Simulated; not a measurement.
## Si (Fd-3m): V_Si, q = −2

Aim: the structure, spin and electronic states of V_Si in Si (Fd-3m) with charge −2. The model is a cell of 54 host atoms with 1 Si taken out.

Method: plane-wave PAW DFT, PBEsol; relaxation and single points of a defect supercell at fixed charge in a uniform background.

**1. Set-up**

The cell holds 53 atoms: 53 Si. Cell: a = 11.527 Å, b = 11.527 Å, c = 11.527 Å, α = 60.0°, β = 60.0°, γ = 60.0°. It derives from Si (space group Fd-3m). Nearest the centre at fractional (0.500, 0.500, 0.500): Si25 at 2.35 Å, Si21 at 2.35 Å, Si9 at 2.35 Å, Si27 at 2.35 Å, Si39 at 3.84 Å, Si45 at 3.84 Å, Si33 at 3.84 Å, Si31 at 3.84 Å. The cell carries charge −2.

Coordinates:

```xyz
53
Lattice="0.0000 8.1506 8.1506 8.1506 0.0000 8.1506 8.1506 8.1506 0.0000" Properties=species:S:1:pos:R:3 pbc="T T T"
Si    4.0753    4.0753    4.0753
Si    2.7169    2.7169    2.7169
Si    6.7922    6.7922    4.0753
Si    5.4337    5.4337    2.7169
Si    9.5090    9.5090    4.0753
Si    8.1506    8.1506    2.7169
Si    6.7922    4.0753    6.7922
Si    5.4337    2.7169    5.4337
Si    9.5090    6.7922    6.7922
Si    8.1506    5.4337    5.4337
Si   12.2259    9.5090    6.7922
Si   10.8674    8.1506    5.4337
Si    9.5090    4.0753    9.5090
Si    8.1506    2.7169    8.1506
Si   12.2259    6.7922    9.5090
Si   10.8674    5.4337    8.1506
Si   14.9427    9.5090    9.5090
Si   13.5843    8.1506    8.1506
Si    4.0753    6.7922    6.7922
Si    2.7169    5.4337    5.4337
Si    6.7922    9.5090    6.7922
Si    5.4337    8.1506    5.4337
Si    9.5090   12.2259    6.7922
Si    8.1506   10.8674    5.4337
Si    6.7922    6.7922    9.5090
Si    5.4337    5.4337    8.1506
Si    9.5090    9.5090    9.5090
Si   12.2259   12.2259    9.5090
Si   10.8674   10.8674    8.1506
Si    9.5090    6.7922   12.2259
Si    8.1506    5.4337   10.8674
Si   12.2259    9.5090   12.2259
Si   10.8674    8.1506   10.8674
Si   14.9427   12.2259   12.2259
Si   13.5843   10.8674   10.8674
Si    4.0753    9.5090    9.5090
Si    2.7169    8.1506    8.1506
Si    6.7922   12.2259    9.5090
Si    5.4337   10.8674    8.1506
Si    9.5090   14.9427    9.5090
Si    8.1506   13.5843    8.1506
Si    6.7922    9.5090   12.2259
Si    5.4337    8.1506   10.8674
Si    9.5090   12.2259   12.2259
Si    8.1506   10.8674   10.8674
Si   12.2259   14.9427   12.2259
Si   10.8674   13.5843   10.8674
Si    9.5090    9.5090   14.9427
Si    8.1506    8.1506   13.5843
Si   12.2259   12.2259   14.9427
Si   10.8674   10.8674   13.5843
Si   14.9427   14.9427   14.9427
Si   13.5843   13.5843   13.5843
```

The host's dielectric constants go in as inputs: 13.29 for the electrons alone, 13.29 with the ions, computed on the host (DFPT, PBEsol).

The cell's shortest repeat is 11.5 Å.

The run is spin-polarised, with the moment locked to 2 μB.

**2. Geometry, PBEsol**

Random displacements of about 0.05 Å break the site symmetry at the start, so that the relaxation can reach a distorted minimum if there is one. Forces are taken at the zone centre alone. The cell holds 2 electrons more than the neutral one, with a uniform background that keeps it neutral on the whole. The moment is locked at 2 μB to get this spin state; other moments, where tried, are runs of their own.

Contents of qm2_M2.relax/input.yaml:

```yaml
crystal:
  lattice:
    - [0.0, 2.71686156, 2.71686156]
    - [2.71686156, 0.0, 2.71686156]
    - [2.71686156, 2.71686156, 0.0]
  atoms:
    - { symbol: Si, position: [0.75, 0.75, 0.75] }
    - { symbol: Si, position: [0.5, 0.5, 0.5] }
  supercell: [3, 3, 3]
  defects: [{ vacancy: 27 }]
total_charge: -2
basis:
  ecutwfc: 420
  xc_grid: 2
hamiltonian:
  xc: pbesol
kpoints:
  mp_grid: { grid: [1, 1, 1] }
magnetization:
  spin_polarized: true
  initial_magnetization: 2
  spin_locking: { lock_magnetization: hard }
scf:
  occupations: { method: fixed }
  max_iter: 60
output:
  forces: true
  charged_corrections: { epsilon: 13.29, static_epsilon: 13.29 }
relax:
  f_tol: 0.02
  max_steps: 80
  random_displacement: { amplitude: 0.05, seed: 6595 }
checkpoint:
  write: "../qm2_M2.relax.run"
  compress: false
  write_wavefunctions: true
  write_every: 100000
```

Started as:

```console
$ dft run input.yaml --threads 4 --pin off --max-ram 6594MiB --backend cpu --events-out ev --progress --plain --runs-dir out
```

Numbers of over 12 decimals in the logs are rounded to 6 here.

What it wrote:

```text
[... repeated set-up lines and file paths are left out, and long positions are rounded to six places ...]
Engine: dft, aarch64-unknown-linux-gnu
Pseudopotentials: kind: paw
Pseudopotential: Si, paw, valence charge 4, recommended cutoff 420 eV (normal), Si.paw
Functional definition: PBEsol
  exchange = pbesol_x
  correlation = pbesol_c
Crystal: 53 atoms, lattice volume = 1082.920 Å³
Basis set: ecut = 420 eV, 21187 PW (Γ), exchange–correlation on 160×160×160 points (8 copies of the dense FFT grid, shifted against one another)
Bands: 161, of which v1, the nominal top of the filled ones, is band 107 counted from 1 (106 counted from 0)
Symmetry: 1 space group operations
k-points: 1
Non-local potential: Si, projectors of the file, l = 0: 2, l = 1: 2, l = 2: 2
PAW form: soft (Blöchl's): semilocal exchange-correlation on the pseudo side does not see the compensation charge
PAW frozen core: Si, regenerated for the run's functional, and the local potential with it (the file was generated under x = pbe(κ = 0.804, μ = 0.219515), c = pbe(β = 0.066725))
PAW one-centre angular grid: Si, 110 points (default); XC on 64 Gauss nodes
Initial density: superposition of atomic densities (chi_scale 0.1, normalization cell)
Starting moments: Σ|m| = 2 μB on 53 of 53 sites
Initial wavefunctions: pseudopotential atomic-orbital guess
Functional: x = pbesol(κ = 0.804, μ = 0.123457), c = pbesol(β = 0.046)
SCF iter   1: F=—  HF=-32912.818004 eV  |F-HF|=—  |Δ(HF+E_count)|=         —  Δρ=2.44e-2 (↑2.38e-2 ↓2.44e-2)  dr2=2.55e1  dr2_m=6.90e-3  M=2.000 μB ∫|m|=2.000 μB  β_m=0.30  ethr=3.10e-3  ⟨swp⟩=4.0  Hψ=1124  notcnv=0  defer=100
preconditioner: auto → Resta (q_TF=auto, 2.082 Å⁻¹)  ε∞=5.9  [insulator: Δε(μ)=0.023 eV  Ē_g=7.447 eV  n_scr=168 (ndim 8)  ℏωp=16.5 eV  f_vac=0.000  ε∞_Penn≈5.9]
spin=Collinear: Resta preconditioning applied to the charge; magnetization (m = ρ↑ − ρ↓) channel mixes plain (no charge-response kernel on spin).
SCF iter   2: F=—  HF=-32909.594696 eV  |F-HF|=—  |Δ(HF+E_count)|=    3.22e0  Δρ=1.81e-2 (↑1.79e-2 ↓1.81e-2)  dr2=1.31e1  dr2_m=1.96e-2  M=2.000 μB ∫|m|=2.007 μB  β_m=0.65  ethr=3.10e-3  ⟨swp⟩=1.0  Hψ=338  notcnv=0  defer=94
SCF iter   3: F=—  HF=-32906.739882 eV  |F-HF|=—  |Δ(HF+E_count)|=    2.85e0  Δρ=6.71e-3 (↑6.71e-3 ↓4.79e-3)  dr2=6.35e0  dr2_m=3.56e-2  M=2.000 μB ∫|m|=2.174 μB  β_m=0.56  ethr=3.10e-3  ⟨swp⟩=2.0  Hψ=403  notcnv=0  defer=100
SCF iter   4: F=—  HF=-32905.948399 eV  |F-HF|=—  |Δ(HF+E_count)|=   7.91e-1  Δρ=2.06e-3 (↑1.84e-3 ↓2.06e-3)  dr2=4.65e-1  dr2_m=3.17e-3  M=2.000 μB ∫|m|=2.705 μB  β_m=0.77  ethr=2.97e-3  ⟨swp⟩=1.0  Hψ=338  notcnv=0  defer=99
SCF iter   5: F=—  HF=-32905.999549 eV  |F-HF|=—  |Δ(HF+E_count)|=   5.12e-2  Δρ=1.84e-3 (↑1.84e-3 ↓1.57e-3)  dr2=5.21e-1  dr2_m=2.59e-3  M=2.000 μB ∫|m|=2.467 μB  β_m=0.77  ethr=2.17e-4  ⟨swp⟩=3.0  Hψ=334  notcnv=0  defer=104
SCF iter   6: F=—  HF=-32905.973929 eV  |F-HF|=—  |Δ(HF+E_count)|=   2.56e-2  Δρ=7.21e-4 (↑7.21e-4 ↓5.76e-4)  dr2=2.04e-2  dr2_m=2.44e-3  M=2.000 μB ∫|m|=2.822 μB  β_m=0.86  ethr=2.17e-4  ⟨swp⟩=2.0  Hψ=232  notcnv=0  defer=103
SCF iter   7: F=—  HF=-32905.987981 eV  |F-HF|=—  |Δ(HF+E_count)|=   1.41e-2  Δρ=5.15e-4 (↑5.15e-4 ↓3.24e-4)  dr2=4.95e-3  dr2_m=1.50e-3  M=2.000 μB ∫|m|=3.014 μB  β_m=0.93  ethr=9.52e-6  ⟨swp⟩=3.0  Hψ=439  notcnv=0  defer=104
SCF iter   8: F=—  HF=-32905.994762 eV  |F-HF|=—  |Δ(HF+E_count)|=   6.78e-3  Δρ=3.43e-4 (↑3.43e-4 ↓2.17e-4)  dr2=3.14e-3  dr2_m=6.16e-4  M=2.000 μB ∫|m|=3.163 μB  β_m=0.96  ethr=2.31e-6  ⟨swp⟩=2.5  Hψ=541  notcnv=0  defer=104
SCF iter   9: F=—  HF=-32905.997540 eV  |F-HF|=—  |Δ(HF+E_count)|=   2.78e-3  Δρ=1.54e-4 (↑1.54e-4 ↓1.12e-4)  dr2=2.09e-3  dr2_m=8.24e-5  M=2.000 μB ∫|m|=3.249 μB  β_m=0.94  ethr=1.47e-6  ⟨swp⟩=3.0  Hψ=450  notcnv=0  defer=104
SCF iter  10: F=—  HF=-32905.997685 eV  |F-HF|=—  |Δ(HF+E_count)|=   1.44e-4  Δρ=7.45e-5 (↑5.91e-5 ↓7.45e-5)  dr2=3.29e-4  dr2_m=2.26e-5  M=2.000 μB ∫|m|=3.262 μB  β_m=0.97  ethr=9.76e-7  ⟨swp⟩=2.0  Hψ=372  notcnv=0  defer=104
SCF iter  11: F=—  HF=-32905.997756 eV  |F-HF|=—  |Δ(HF+E_count)|=   7.17e-5  Δρ=5.28e-5 (↑3.33e-5 ↓5.28e-5)  dr2=9.18e-5  dr2_m=1.23e-5  M=2.000 μB ∫|m|=3.253 μB  β_m=0.98  ethr=1.54e-7  ⟨swp⟩=2.0  Hψ=390  notcnv=0  defer=104
SCF iter  12: F=—  HF=-32905.997873 eV  |F-HF|=—  |Δ(HF+E_count)|=   1.16e-4  Δρ=3.85e-5 (↑2.25e-5 ↓3.85e-5)  dr2=5.40e-5  dr2_m=6.38e-6  M=2.000 μB ∫|m|=3.253 μB  β_m=0.99  ethr=4.29e-8  ⟨swp⟩=2.5  Hψ=444  notcnv=0  defer=104
SCF iter  13: F=—  HF=-32905.997959 eV  |F-HF|=—  |Δ(HF+E_count)|=   8.64e-5  Δρ=3.01e-5 (↑1.98e-5 ↓3.01e-5)  dr2=3.15e-5  dr2_m=4.33e-6  M=2.000 μB ∫|m|=3.248 μB  β_m=1.00  ethr=2.52e-8  ⟨swp⟩=3.0  Hψ=446  notcnv=0  defer=104
SCF iter  14: F=—  HF=-32905.998036 eV  |F-HF|=—  |Δ(HF+E_count)|=   7.73e-5  Δρ=2.15e-5 (↑1.85e-5 ↓2.15e-5)  dr2=2.01e-5  dr2_m=2.74e-6  M=2.000 μB ∫|m|=3.247 μB  β_m=1.00  ethr=1.47e-8  ⟨swp⟩=3.5  Hψ=500  notcnv=0  defer=104
SCF iter  15: F=—  HF=-32905.998082 eV  |F-HF|=—  |Δ(HF+E_count)|=   4.53e-5  Δρ=1.71e-5 (↑1.15e-5 ↓1.71e-5)  dr2=6.19e-6  dr2_m=1.58e-6  M=2.000 μB ∫|m|=3.245 μB  β_m=1.00  ethr=4.67e-9  ⟨swp⟩=2.0  Hψ=1132  notcnv=0
SCF iter  16: F=—  HF=-32905.998112 eV  |F-HF|=—  |Δ(HF+E_count)|=   3.03e-5  Δρ=9.81e-6 (↑8.13e-6 ↓9.81e-6)  dr2=2.74e-6  dr2_m=5.99e-7  M=2.000 μB ∫|m|=3.242 μB  β_m=1.00  ethr=2.89e-9  ⟨swp⟩=4.5  Hψ=974  notcnv=0
SCF iter  17: F=—  HF=-32905.998126 eV  |F-HF|=—  |Δ(HF+E_count)|=   1.44e-5  Δρ=5.98e-6 (↑4.72e-6 ↓5.98e-6)  dr2=1.85e-6  dr2_m=1.93e-7  M=2.000 μB ∫|m|=3.240 μB  β_m=1.00  ethr=1.28e-9  ⟨swp⟩=4.5  Hψ=975  notcnv=0
SCF iter  18: F=—  HF=-32905.998128 eV  |F-HF|=—  |Δ(HF+E_count)|=   1.36e-6  Δρ=3.31e-6 (↑2.47e-6 ↓3.31e-6)  dr2=4.66e-7  dr2_m=5.75e-8  M=2.000 μB ∫|m|=3.239 μB  β_m=1.00  ethr=8.62e-10  ⟨swp⟩=3.5  Hψ=761  notcnv=0
SCF iter  19: F=-32905.998128 eV  HF=-32905.998128 eV  |F-HF|=2.32e-7  |Δ(HF+E_count)|=   4.43e-7  Δρ=2.33e-6 (↑2.33e-6 ↓1.21e-6)  dr2=3.44e-7  dr2_m=1.43e-8  M=2.000 μB ∫|m|=3.238 μB  ethr=2.18e-10  ⟨swp⟩=3.0  Hψ=719  notcnv=0
SCF 1 converged in 19 iterations: F = -32905.998128 eV  dr2 = 3.44e-7
  greatest PAW one-centre occupation: 0.667 electrons in one spin orbital (limit 2), on the Si atom at site 8 (counted from 0), in its partial waves of l = 0
relax step   1: F+E_penalty+E_count = -32905.99812787 eV  Δ(F+E_penalty+E_count) = +0.000e0 eV  max|allowed force component| = 9.439e-1 eV/Å  Δτ_max = 0.0000 Å  (19 SCF iters, dr2 threshold 1.00e-5 eV, accepted)
[... the SCF cycles and remarks between the steps are left out from here to the last step ...]
[...]
relax step  13: F+E_penalty+E_count = -32907.55635917 eV  Δ(F+E_penalty+E_count) = -1.572e-3 eV  max|allowed force component| = 1.122e-2 eV/Å  Δτ_max = 0.0165 Å  (9 SCF iters, accepted)
relax step  14: F+E_penalty+E_count = -32907.55644885 eV  Δ(F+E_penalty+E_count) = -8.967e-5 eV  max|allowed force component| = 6.589e-3 eV/Å  Δτ_max = 0.0024 Å  (6 SCF iters, accepted)
relax step  15: F+E_penalty+E_count = -32907.55648983 eV  Δ(F+E_penalty+E_count) = -4.098e-5 eV  max|allowed force component| = 6.049e-3 eV/Å  Δτ_max = 0.0033 Å  (6 SCF iters, accepted)
relax step  16: F+E_penalty+E_count = -32907.55757995 eV  Δ(F+E_penalty+E_count) = -1.090e-3 eV  max|allowed force component| = 4.627e-2 eV/Å  Δτ_max = 0.0532 Å  (9 SCF iters, accepted)
relax step  17: F+E_penalty+E_count = -32907.56381463 eV  Δ(F+E_penalty+E_count) = -6.235e-3 eV  max|allowed force component| = 1.470e-1 eV/Å  Δτ_max = 0.1377 Å  (8 SCF iters, dr2 threshold 1.80e-6 eV, accepted)
relax step  18: F+E_penalty+E_count = -32907.55470387 eV  Δ(F+E_penalty+E_count) = +9.111e-3 eV  max|allowed force component| = 2.996e-1 eV/Å  Δτ_max = 0.1960 Å  (7 SCF iters, dr2 threshold 2.16e-5 eV, rejected (line search))
relax step  19: F+E_penalty+E_count = -32907.60179163 eV  Δ(F+E_penalty+E_count) = -3.798e-2 eV  max|allowed force component| = 1.381e-1 eV/Å  Δτ_max = 0.0980 Å  (8 SCF iters, accepted)
relax step  20: F+E_penalty+E_count = -32907.62186199 eV  Δ(F+E_penalty+E_count) = -2.007e-2 eV  max|allowed force component| = 9.031e-2 eV/Å  Δτ_max = 0.0977 Å  (6 SCF iters, dr2 threshold 1.68e-5 eV, accepted)
relax step  21: F+E_penalty+E_count = -32907.62449224 eV  Δ(F+E_penalty+E_count) = -2.630e-3 eV  max|allowed force component| = 9.260e-2 eV/Å  Δτ_max = 0.0430 Å  (7 SCF iters, dr2 threshold 3.49e-6 eV, accepted)
relax step  22: F+E_penalty+E_count = -32907.62577407 eV  Δ(F+E_penalty+E_count) = -1.282e-3 eV  max|allowed force component| = 6.724e-2 eV/Å  Δτ_max = 0.0382 Å  (6 SCF iters, dr2 threshold 3.67e-6 eV, accepted)
relax step  23: F+E_penalty+E_count = -32907.63004715 eV  Δ(F+E_penalty+E_count) = -4.273e-3 eV  max|allowed force component| = 1.132e-2 eV/Å  Δτ_max = 0.0227 Å  (5 SCF iters, dr2 threshold 2.38e-6 eV, accepted)
iter 1 solved again at ethr=1.32e-10 eV; its pass at ethr=3.10e-3 eV (dr2=2.83e-7 eV) is discarded
SCF iter   1: F=—  HF=-32907.630047 eV  |F-HF|=—  |Δ(HF+E_count)|=         —  Δρ=1.75e-6 (↑1.75e-6 ↓1.65e-6)  dr2=2.83e-7  dr2_m=2.41e-9  M=2.000 μB ∫|m|=2.150 μB  β_m=0.30  ethr=1.32e-10  ⟨swp⟩=1.0  Hψ=760  notcnv=0  defer=94
SCF iter   2: F=—  HF=-32907.630047 eV  |F-HF|=—  |Δ(HF+E_count)|=   8.75e-9  Δρ=1.30e-6 (↑1.30e-6 ↓1.23e-6)  dr2=1.09e-7  dr2_m=1.42e-9  M=2.000 μB ∫|m|=2.150 μB  β_m=0.59  ethr=1.32e-10  ⟨swp⟩=1.5  Hψ=230  notcnv=0  defer=94
SCF iter   3: F=-32907.630047 eV  HF=-32907.630047 eV  |F-HF|=8.06e-9  |Δ(HF+E_count)|=   4.05e-8  Δρ=4.73e-7 (↑4.73e-7 ↓4.51e-7)  dr2=1.36e-8  dr2_m=1.98e-10  M=2.000 μB ∫|m|=2.150 μB  ethr=4.67e-11  ⟨swp⟩=3.0  Hψ=731  notcnv=0
SCF 24 converged in 3 iterations: F = -32907.630047 eV  dr2 = 1.36e-8
relax step  24: F+E_penalty+E_count = -32907.63004729 eV  Δ(F+E_penalty+E_count) = -1.432e-7 eV  max|allowed force component| = 1.133e-2 eV/Å  Δτ_max = 0.0000 Å  (3 SCF iters, accepted)
NSCF: frozen V_eff on 1 k-points
the band table was solved once a step of the walk had ended and its energy, with any forces and stress, was formed, with the checks that follow a solve (1924 applications of the Hamiltonian). They found nothing against the state; [...]
SCF converged after 3 iterations
Magnetization: 2.0000 μB (108.0000 up, 106.0000 down)
Absolute magnetization: 2.1544 μB (∫|ρ↑−ρ↓|, with the PAW one-centre terms)
Spin contamination: 0.0019 ħ² per cell (⟨S²⟩ above its minimum at these occupations)
Per-site moments (μB) at R_I (Å): [(0.000197114, 0.968165), (0.00590105, 0.967524), (0.010359, 0.964680), [... 50 left out ...]
Free energy (F): -32907.630047 eV
Harris-Foulkes:  -32907.630047 eV  (|F-HF|=8.06e-9)
Internal energy: -32907.630047 eV  (E = F + TS)
E sigma→0 (E₀):  -32907.630047 eV
Fermi energy:    6.490824 (↑ 6.490824, ↓ 5.953672) eV
--- Per-component energies (eV) ---
  E_band       = 224.225882
  E_kinetic    = 2190.651137
  E_local      = -1731.817134  (includes V_loc(G=0)·N_el)
  E_nonlocal   = 1382.244780
  E_hartree    = 512.721235
  E_xc         = -2915.242511
  E_vxc        = -2505.252529  (∫ρ·V_xc dr)
  E_paw        = -26450.550416  (= ΣΔE_a)
  E_vpaw       = -137.042803  (= ΣTr[D̂ρ^β])
  E_aug_tail   = 0.000303  (compensation charges beyond the density's cutoff)
  E_ewald      = -5897.310157
  E_core_change = 1.672715  (= ΣΔE_core)
  E_smearing   = -0.000000  (= −TS)
  E_closure    = -0.000000  (closes the sum)
  E_deformation_potential = -24.631532  (in the stress; not in F)
  Σ components = -32907.630047   (vs F -32907.630047, Δ=0.00e0)
--- Forces (eV/Å), atoms counted from 1 ---
  atom   1  Si     0.00160432    -0.00370748    -0.00132652
  atom   2  Si    -0.00160513    -0.00324041     0.00178977
  [... 6 atoms left out ...]
  atom   9  Si     0.00672304    -0.00458277     0.00296571
  [... 2 atoms left out ...]
  atom  12  Si    -0.00533960    -0.00076044     0.00033138
  [... 8 atoms left out ...]
  atom  21  Si     0.00462150    -0.00614102    -0.00418369
  atom  22  Si    -0.00396554     0.00653824    -0.00161975
  [... 2 atoms left out ...]
  atom  25  Si     0.00222747    -0.00294046     0.00302417
  atom  26  Si     0.00343863    -0.00692042    -0.00051001
  atom  27  Si     0.00173801     0.00595972    -0.00021562
  [... 1 atom left out ...]
  atom  29  Si     0.00150830    -0.00763191     0.00178637
  [... 1 atom left out ...]
  atom  31  Si    -0.00125240    -0.00070232    -0.00172164
  [... 1 atom left out ...]
  atom  33  Si    -0.00118804     0.00198349    -0.00024196
  [... 20 atoms left out ...]
  max |Σ_I F_I| component: 2.74e-5 eV/Å
--- Charged-cell corrections in eV (Makov–Payne, q = -2.000 e, ε = 13.290) ---
  F (periodic)     = -32907.630047  (uncorrected; the corrections below are reported, never added to it)
  E_corr1          = +0.609487  (monopole, q²α_M/2εL)
  F Makov-Payne    = -32907.020560  (F + E_corr1; no measured alignment; for a localised charge, not one spread in a band: unchecked)
  no potential alignment in this run, which stands beside a crystal: run the host's input off dft write-host-input, and read the two finished runs by dft place-levels (neither reads a slab, a wire or a sheet, whose cell leaves a vacuum)
--- Band table (eV) ---
  k-point 0 ↑: bands = ["-6.0288", "-4.9216", "-4.6725", "-4.6717", [... 153 left out ...] "10.2284", "10.2367", "10.9669", "11.3770"]
  k-point 0 ↓: bands = ["-5.9880", "-4.8785", "-4.6332", "-4.6323", [... 153 left out ...] "10.2679", "10.2699", "10.9979", "11.4057"]
--- Relaxed structure (24 steps of the walk, 21 accepted, 0 SCFs on fresh bases) ---
  F+E_penalty+E_count = -32907.63004729 eV   max|allowed force component| = 1.133e-2 eV/Å
  atoms:
    - { symbol: Si, position: [0.248385, 0.254885, 0.248317] }
    - { symbol: Si, position: [0.165434, 0.170460, 0.165538] }
    [... 6 atoms left out ...]
    - { symbol: Si, position: [0.235363, 0.590916, 0.586804] }
    [... 2 atoms left out ...]
    - { symbol: Si, position: [0.166346, 0.500911, 0.833618] }
    [... 8 atoms left out ...]
    - { symbol: Si, position: [0.629322, 0.111971, 0.629276] }
    - { symbol: Si, position: [0.497217, 0.166571, 0.497212] }
    [... 2 atoms left out ...]
    - { symbol: Si, position: [0.586917, 0.591252, 0.234926] }
    - { symbol: Si, position: [0.499169, 0.500927, 0.166260] }
    - { symbol: Si, position: [0.586892, 0.591573, 0.586697] }
    [... 1 atom left out ...]
    - { symbol: Si, position: [0.499211, 0.500947, 0.833483] }
    [... 1 atom left out ...]
    - { symbol: Si, position: [0.498754, 0.834382, 0.168411] }
    [... 1 atom left out ...]
    - { symbol: Si, position: [0.498735, 0.834670, 0.498424] }
    [... 20 atoms left out ...]
```

Wall time 3.4 min (4 threads of Arm Neoverse V2, shared host); peak memory 1.4 GiB.

Step by step (22 of 24):

| step | energy less that of the first step (eV) | largest force component (eV/Å) |
| --- | --- | --- |
| 1 | 0.0000 | 0.9439 |
| 2 | -0.9037 | 0.4317 |
| 3 | -1.0552 | 0.2018 |
| 4 | -1.1312 | 0.1494 |
| 5 | -1.1845 | 0.2479 |
| 6 | -1.3386 | 0.2730 |
| 8 | -1.5327 | 0.1132 |
| 9 | -1.5385 | 0.1205 |
| 10 | -1.4905 | 0.4329 |
| 11 | -1.5567 | 0.0522 |
| 12 | -1.5453 | 0.1312 |
| 13 | -1.5582 | 0.0112 |
| 14 | -1.5583 | 0.0066 |
| 15 | -1.5584 | 0.0060 |
| 16 | -1.5595 | 0.0463 |
| 17 | -1.5657 | 0.1470 |
| 19 | -1.6037 | 0.1381 |
| 20 | -1.6237 | 0.0903 |
| 21 | -1.6264 | 0.0926 |
| 22 | -1.6276 | 0.0672 |
| 23 | -1.6319 | 0.0113 |
| 24 | -1.6319 | 0.0113 |

Relaxation steps 10, 12, 18 were tried and not accepted.

The atoms that moved most (Å, from the sites as typed, ahead of the random displacement):

| atom | dx | dy | dz | length |
| --- | --- | --- | --- | --- |
| Si21 | -0.751 | 0.750 | -0.752 | 1.301 |
| Si27 | 0.094 | 0.058 | 0.095 | 0.146 |
| Si25 | -0.059 | -0.093 | 0.092 | 0.143 |
| Si9 | 0.090 | -0.090 | -0.059 | 0.140 |
| Si39 | -0.029 | 0.028 | 0.040 | 0.057 |
| Si24 | 0.043 | 0.025 | -0.026 | 0.056 |
| Si22 | -0.024 | -0.044 | -0.025 | 0.056 |
| Si35 | 0.030 | -0.030 | 0.026 | 0.050 |

The largest force component ends at 0.0113 eV/Å, within the tolerance of 0.02 eV/Å. The energy fell by 1.63 eV, counted from the randomly displaced start.

Neighbours of the ideal centre at the end:

| atom | distance (Å) |
| --- | --- |
| Si9 | 2.491 |
| Si25 | 2.495 |
| Si27 | 2.496 |
| Si21 | 3.652 |
| Si16 | 3.833 |
| Si31 | 3.838 |
| Si33 | 3.841 |
| Si29 | 3.845 |
| Si12 | 3.846 |
| Si45 | 3.846 |
| Si43 | 3.846 |
| Si10 | 3.846 |
| Si26 | 3.846 |
| Si22 | 3.876 |
| Si24 | 3.877 |
| Si39 | 3.882 |

[end of part 1 of 2]

[Logs are printed without paths, hosts, clocks, repeated set-up lines and the standing remarks that a program may print on its own settings, such as how far it seeks lower states.]

[Hosts, paths, dates, database ids (printed as entryN), source tags and the programs' standing remarks are cut or masked in the printed files.]

[A defect's name tells the site on which it was built; relaxed atoms can leave that site.]

[For some hosts the program warned that the k-mesh of the response run may be too coarse for force constants and the static dielectric constant; such warnings are not shown here.]
